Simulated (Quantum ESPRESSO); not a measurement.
## Magnetic state of GdRh2 from several starts

A self-consistent run ends on one state, which hangs on the start. Several orders of GdRh2 are started in Quantum ESPRESSO and their energies compared.

Main program and level: Quantum ESPRESSO 7.5; PBE with U = 6 eV on Gd f (atomic projectors); plane waves with SSSP 1.3 efficiency PBE potentials, no spin-orbit coupling.

## Step 1: The starting structure

It takes space group Fd-3m (No. 227, cubic). The conventional cell has a = 7.531 Å, b = 7.531 Å, c = 7.531 Å, α = 90.00°, β = 90.00°, γ = 90.00°. Nearest to Gd lie 12 Rh at 3.12 Å and 4 Gd at 3.26 Å. Nearest to Rh lie 6 Rh at 2.66 Å and 6 Gd at 3.12 Å. Farther neighbours are not listed.

As a file:

```cif
data_structure
_symmetry_space_group_name_H-M 'Fd-3m:1'
_symmetry_Int_Tables_number 227
_cell_length_a 7.5313
_cell_length_b 7.5313
_cell_length_c 7.5313
_cell_angle_alpha 90.000
_cell_angle_beta 90.000
_cell_angle_gamma 90.000
_cell_volume 427.19
loop_
_atom_site_label
_atom_site_type_symbol
_atom_site_symmetry_multiplicity
_atom_site_Wyckoff_symbol
_atom_site_fract_x
_atom_site_fract_y
_atom_site_fract_z
_atom_site_occupancy
Gd1 Gd 8 a 0.25000 0.25000 0.25000 1
Rh1 Rh 16 d 0.37500 0.87500 0.12500 1
```

The cell comes from Materials Project 2023-11-01, a database of computed structures, and need not be the stable phase.

## Step 2: Run 1 (ferro ++)

The signs are those of the starting moments on the seeded atoms, the atoms that are given a moment.

File pw.in:

```
&CONTROL
  calculation = 'scf'
  prefix = 'pwscf'
  outdir = './tmp'
  pseudo_dir = './pseudo'
  disk_io = 'nowf'
/
&SYSTEM
  ibrav = 0
  celldm(1) = 8
  nat = 6
  ntyp = 2
  ecutwfc = 60
  ecutrho = 400
  nbnd = 72
  occupations = 'smearing'
  smearing = 'fd'
  degauss = 0.00367493
  nspin = 2
  starting_magnetization(1) = 0.3889
  starting_magnetization(2) = 0
/
&ELECTRONS
  conv_thr = 1.2d-08
  electron_maxstep = 150
  mixing_beta = 0.3
/
ATOMIC_SPECIES
Gd    157.2500 Gd.paw.z_18.atompaw.wentzcovitch.v1.2.upf
Rh    102.9055 Rh_ONCV_PBE-1.0.oncvpsp.upf
CELL_PARAMETERS alat
   0.0000000000000    0.8895104525038    0.8895104525038
   0.8895104525038    0.0000000000000    0.8895104525038
   0.8895104525038    0.8895104525038    0.0000000000000
ATOMIC_POSITIONS crystal
Gd      0.7500000000    0.7500000000    0.7500000000
Gd      0.5000000000    0.5000000000    0.5000000000
Rh      0.1250000000    0.1250000000    0.6250000000
Rh      0.1250000000    0.6250000000    0.1250000000
Rh      0.1250000000    0.1250000000    0.1250000000
Rh      0.6250000000    0.1250000000    0.1250000000
K_POINTS automatic
8 8 8 0 0 0
HUBBARD {atomic}
U Gd-4f 6.0000
```

Launch:

```console
$ OMP_NUM_THREADS=1 mpirun -n 4 pw.x -nk 4 -in pw.in > pw.out
```

Log:

```text
Program PWSCF v.7.5 starts

     file Gd.paw.z_18.atompaw.wentzcovitch.v1.2.upf: wavefunction(s)  6S 0P 5D 0D 4F 0F renormalized
     Message from routine setup:
     using ibrav=0 with symmetry is DISCOURAGED, use correct ibrav instead

     K-points division:     npool     =       4
     Subspace diagonalization in iterative solution of the eigenvalue problem:

     G-vector sticks info
     --------------------
     sticks:   dense  smooth     PW     G-vecs:    dense   smooth      PW
     Sum        2791    1663    475                97541    45143    6879

     Using Slab Decomposition

     bravais-lattice index     =            0
     lattice parameter (alat)  =       8.0000  a.u.
     unit-cell volume          =     720.6977 (a.u.)^3
     number of atoms/cell      =            6
     number of atomic types    =            2
     number of electrons       =       104.00
     number of Kohn-Sham states=           72
     kinetic-energy cutoff     =      60.0000  Ry
     charge density cutoff     =     400.0000  Ry
     scf convergence threshold =      1.2E-08
     mixing beta               =       0.3000
     number of iterations used =            8  plain     mixing
     Exchange-correlation= PBE
                           (   1   4   3   4   0   0   0)
     Hubbard projectors: atomic
     Hubbard parameters of DFT+U (Dudarev formulation) in eV:
     U(Gd-4f) =  6.0000

     Internal variables: lda_plus_u =T, lda_plus_u_kind = 0

     Internal variables: orbital_resolved =F, hub_pot_fix =F, apply_U = F

     celldm(1)=   8.000000  celldm(2)=   0.000000  celldm(3)=   0.000000
     celldm(4)=   0.000000  celldm(5)=   0.000000  celldm(6)=   0.000000

     crystal axes: (cart. coord. in units of alat)
               a(1) = (   0.000000   0.889510   0.889510 )
               a(2) = (   0.889510   0.000000   0.889510 )
               a(3) = (   0.889510   0.889510   0.000000 )

     reciprocal axes: (cart. coord. in units 2 pi/alat)
               b(1) = ( -0.562107  0.562107  0.562107 )
               b(2) = (  0.562107 -0.562107  0.562107 )
               b(3) = (  0.562107  0.562107 -0.562107 )

     PseudoPot. # 1 for Gd read from file:
     Gd.paw.z_18.atompaw.wentzcovitch.v1.2.upf
     Pseudo is Projector augmented-wave + core cor, Zval = 18.0
     Generated using ATOMPAW code
     Shape of augmentation charge: BESSEL
     Using radial grid of 1110 points,  8 beta functions with:
                l(1) =   0
                l(2) =   0
                l(3) =   1
                l(4) =   1
                l(5) =   2
                l(6) =   2
                l(7) =   3
                l(8) =   3
     Q(r) pseudized with 0 coefficients

     PseudoPot. # 2 for Rh read from file:
     Rh_ONCV_PBE-1.0.oncvpsp.upf
     Pseudo is Norm-conserving, Zval = 17.0
     Generated using ONCVPSP code by D. R. Hamann
     Using radial grid of 1442 points,  6 beta functions with:
                l(1) =   0
                l(2) =   0
                l(3) =   1
                l(4) =   1
                l(5) =   2
                l(6) =   2

     atomic species   valence    mass     pseudopotential
     Gd               18.00   157.25000     Gd( 1.00)
     Rh               17.00   102.90550     Rh( 1.00)

     Starting magnetic structure
     atomic species   magnetization
     Gd              0.389
     Rh              0.000

     48 Sym. Ops., with inversion, found (24 have fractional translation)

   Cartesian axes

     site n.     atom                  positions (alat units)
         1        Gd     tau(   1) = (   1.3342657   1.3342657   1.3342657  )
         2        Gd     tau(   2) = (   0.8895105   0.8895105   0.8895105  )
         3        Rh     tau(   3) = (   0.6671328   0.6671328   0.2223776  )
         4        Rh     tau(   4) = (   0.6671328   0.2223776   0.6671328  )
         5        Rh     tau(   5) = (   0.2223776   0.2223776   0.2223776  )
         6        Rh     tau(   6) = (   0.2223776   0.6671328   0.6671328  )

     number of k points=    29  Fermi-Dirac smearing, width (Ry)=  0.0037
                       cart. coord. in units 2pi/alat
        k(    1) = (   0.0000000   0.0000000   0.0000000), wk =   0.0019531
        k(    2) = (   0.0702634   0.0702634  -0.0702634), wk =   0.0156250
        k(    3) = (   0.1405267   0.1405267  -0.1405267), wk =   0.0156250
        k(    4) = (   0.2107901   0.2107901  -0.2107901), wk =   0.0156250
        k(    5) = (  -0.2810535  -0.2810535   0.2810535), wk =   0.0078125
        [... 24 further k-points ...]

     Dense  grid:    97541 G-vectors     FFT dimensions: (  72,  72,  72)

     Smooth grid:    45143 G-vectors     FFT dimensions: (  60,  60,  60)

     Generating pointlists ...
     new r_m :   0.3042 (alat units)  2.4339 (a.u.) for type    1
     new r_m :   0.2595 (alat units)  2.0756 (a.u.) for type    2

     Initial potential from superposition of free atoms

     starting charge     103.9879, renormalised to     104.0000

     STARTING HUBBARD OCCUPATIONS:

     =================== HUBBARD OCCUPATIONS ===================
     ------------------------ ATOM    1 ------------------------
     Tr[ns(  1)] (up, down, total) =   7.00000  0.00000  7.00000
     Atomic magnetic moment for atom   1 =   7.00000
     [... lines left out ...]
     ------------------------ ATOM    2 ------------------------
     Tr[ns(  2)] (up, down, total) =   7.00000  0.00000  7.00000
     Atomic magnetic moment for atom   2 =   7.00000
     [... lines left out ...]
     Number of occupied Hubbard levels =   14.0000

     Atomic wfc used for Hubbard projectors are NOT orthogonalized

     Starting wfcs are  104 randomized atomic wfcs
     Checking if some PAW data can be deallocated...

     Self-consistent Calculation

     iteration #  1     ecut=    60.00 Ry     beta= 0.30
     Davidson diagonalization with overlap
     ethr =  1.00E-02,  avg # of iterations =  4.0

     =================== HUBBARD OCCUPATIONS ===================
     ------------------------ ATOM    1 ------------------------
     Tr[ns(  1)] (up, down, total) =   6.99414  0.02343  7.01757
     Atomic magnetic moment for atom   1 =   6.97071
     [... lines left out ...]
     ------------------------ ATOM    2 ------------------------
     Tr[ns(  2)] (up, down, total) =   6.99414  0.02343  7.01757
     Atomic magnetic moment for atom   2 =   6.97071
     [... lines left out ...]
     Number of occupied Hubbard levels =   14.0351

     total energy              =   -2235.38083229 Ry
     estimated scf accuracy    <       1.57574863 Ry

     total magnetization       =    14.26 Bohr mag/cell
     absolute magnetization    =    15.01 Bohr mag/cell

     iteration #  2     ecut=    60.00 Ry     beta= 0.30
     Davidson diagonalization with overlap
     ethr =  1.52E-03,  avg # of iterations =  2.5

     total energy              =   -2235.66873100 Ry
     estimated scf accuracy    <       1.20080792 Ry

     total magnetization       =    14.74 Bohr mag/cell
     absolute magnetization    =    16.10 Bohr mag/cell

     iteration #  3     ecut=    60.00 Ry     beta= 0.30
     Davidson diagonalization with overlap
     ethr =  1.15E-03,  avg # of iterations =  1.2

     total energy              =   -2235.96029479 Ry
     estimated scf accuracy    <       0.22951469 Ry

     total magnetization       =    14.25 Bohr mag/cell
     absolute magnetization    =    15.47 Bohr mag/cell

     [... further iterations left out ...]

     iteration # 11     ecut=    60.00 Ry     beta= 0.30
     Davidson diagonalization with overlap
     ethr =  3.44E-09,  avg # of iterations =  2.8

     total energy              =   -2235.98818529 Ry
     estimated scf accuracy    <       0.00000241 Ry

     total magnetization       =    14.03 Bohr mag/cell
     absolute magnetization    =    15.09 Bohr mag/cell

     iteration # 12     ecut=    60.00 Ry     beta= 0.30
     Davidson diagonalization with overlap
     ethr =  2.31E-09,  avg # of iterations =  1.6

     total energy              =   -2235.98818551 Ry
     estimated scf accuracy    <       0.00000045 Ry

     total magnetization       =    14.03 Bohr mag/cell
     absolute magnetization    =    15.08 Bohr mag/cell

     iteration # 13     ecut=    60.00 Ry     beta= 0.30
     Davidson diagonalization with overlap
     ethr =  4.30E-10,  avg # of iterations =  2.1

     total energy              =   -2235.98818564 Ry
     estimated scf accuracy    <       0.00000004 Ry

     total magnetization       =    14.04 Bohr mag/cell
     absolute magnetization    =    15.08 Bohr mag/cell

     iteration # 14     ecut=    60.00 Ry     beta= 0.30
     Davidson diagonalization with overlap
     ethr =  4.04E-11,  avg # of iterations =  2.0

     Magnetic moment per site  (integrated on atomic sphere of radius R)
     atom   1 (R=0.304)  charge= 15.8729  magn=  7.1214
     atom   2 (R=0.304)  charge= 15.8729  magn=  7.1214
     atom   3 (R=0.259)  charge= 15.1703  magn= -0.1281
     atom   4 (R=0.259)  charge= 15.1703  magn= -0.1281
     atom   5 (R=0.259)  charge= 15.1703  magn= -0.1281
     atom   6 (R=0.259)  charge= 15.1703  magn= -0.1281

     End of self-consistent calculation

     =================== HUBBARD OCCUPATIONS ===================
     ------------------------ ATOM    1 ------------------------
     Tr[ns(  1)] (up, down, total) =   7.00111  0.03770  7.03881
     Atomic magnetic moment for atom   1 =   6.96341
     [... lines left out ...]
     ------------------------ ATOM    2 ------------------------
     Tr[ns(  2)] (up, down, total) =   7.00111  0.03770  7.03881
     Atomic magnetic moment for atom   2 =   6.96341
     [... lines left out ...]
     Number of occupied Hubbard levels =   14.0776

     [... lines left out ...]
     the Fermi energy is    19.5733 ev

!    total energy              =   -2235.98818565 Ry
     estimated scf accuracy    <          5.1E-09 Ry
     smearing contrib. (-TS)   =      -0.00181688 Ry
     internal energy E=F+TS    =   -2235.98636878 Ry

     The total energy is F=E-TS. E is the sum of the following terms:
     one-electron contribution =    -390.88618543 Ry
     hartree contribution      =     267.99736685 Ry
     xc contribution           =    -135.42446443 Ry
     ewald contribution        =   -1046.47268408 Ry
     Hubbard energy            =       0.01604496 Ry
     one-center paw contrib.   =    -931.21644664 Ry

     total magnetization       =    14.04 Bohr mag/cell
     absolute magnetization    =    15.08 Bohr mag/cell

     convergence has been achieved in  14 iterations

=------------------------------------------------------------------------------=
   JOB DONE.
=------------------------------------------------------------------------------=
```

It took 4.1 min on 4 MPI ranks of Arm Neoverse V2, shared host; peak memory 1.8 GiB.

Spin moment in the atom's sphere by atom:

| atom | spin moment in the atom's sphere (μB) |
| --- | --- |
| Gd1 | 7.12 |
| Gd2 | 7.12 |
| Rh3 | -0.13 |
| Rh4 | -0.13 |
| Rh5 | -0.13 |
| Rh6 | -0.13 |

Read from the output:

```
smearing term TS       : 0.02472 eV
magnetization          : 14.04 μB
absolute magnetization : 15.08 μB
final state            : ferromagnetic
```

[end of part 1 of 2]

[Logs and program files are shortened in this print: banners, set-up blocks, solver, clock and traceback lines can be left out without a mark of their own.]

[Logs are printed without paths, hosts, clocks, repeated set-up lines and the standing remarks that a program may print on its own settings, such as how far it seeks lower states.]

[Hosts, paths, dates, database ids (printed as entryN), source tags and the programs' standing remarks are cut or masked in the printed files.]

[Where a cell is said to come from a database of computed structures, the database is the Materials Project.]
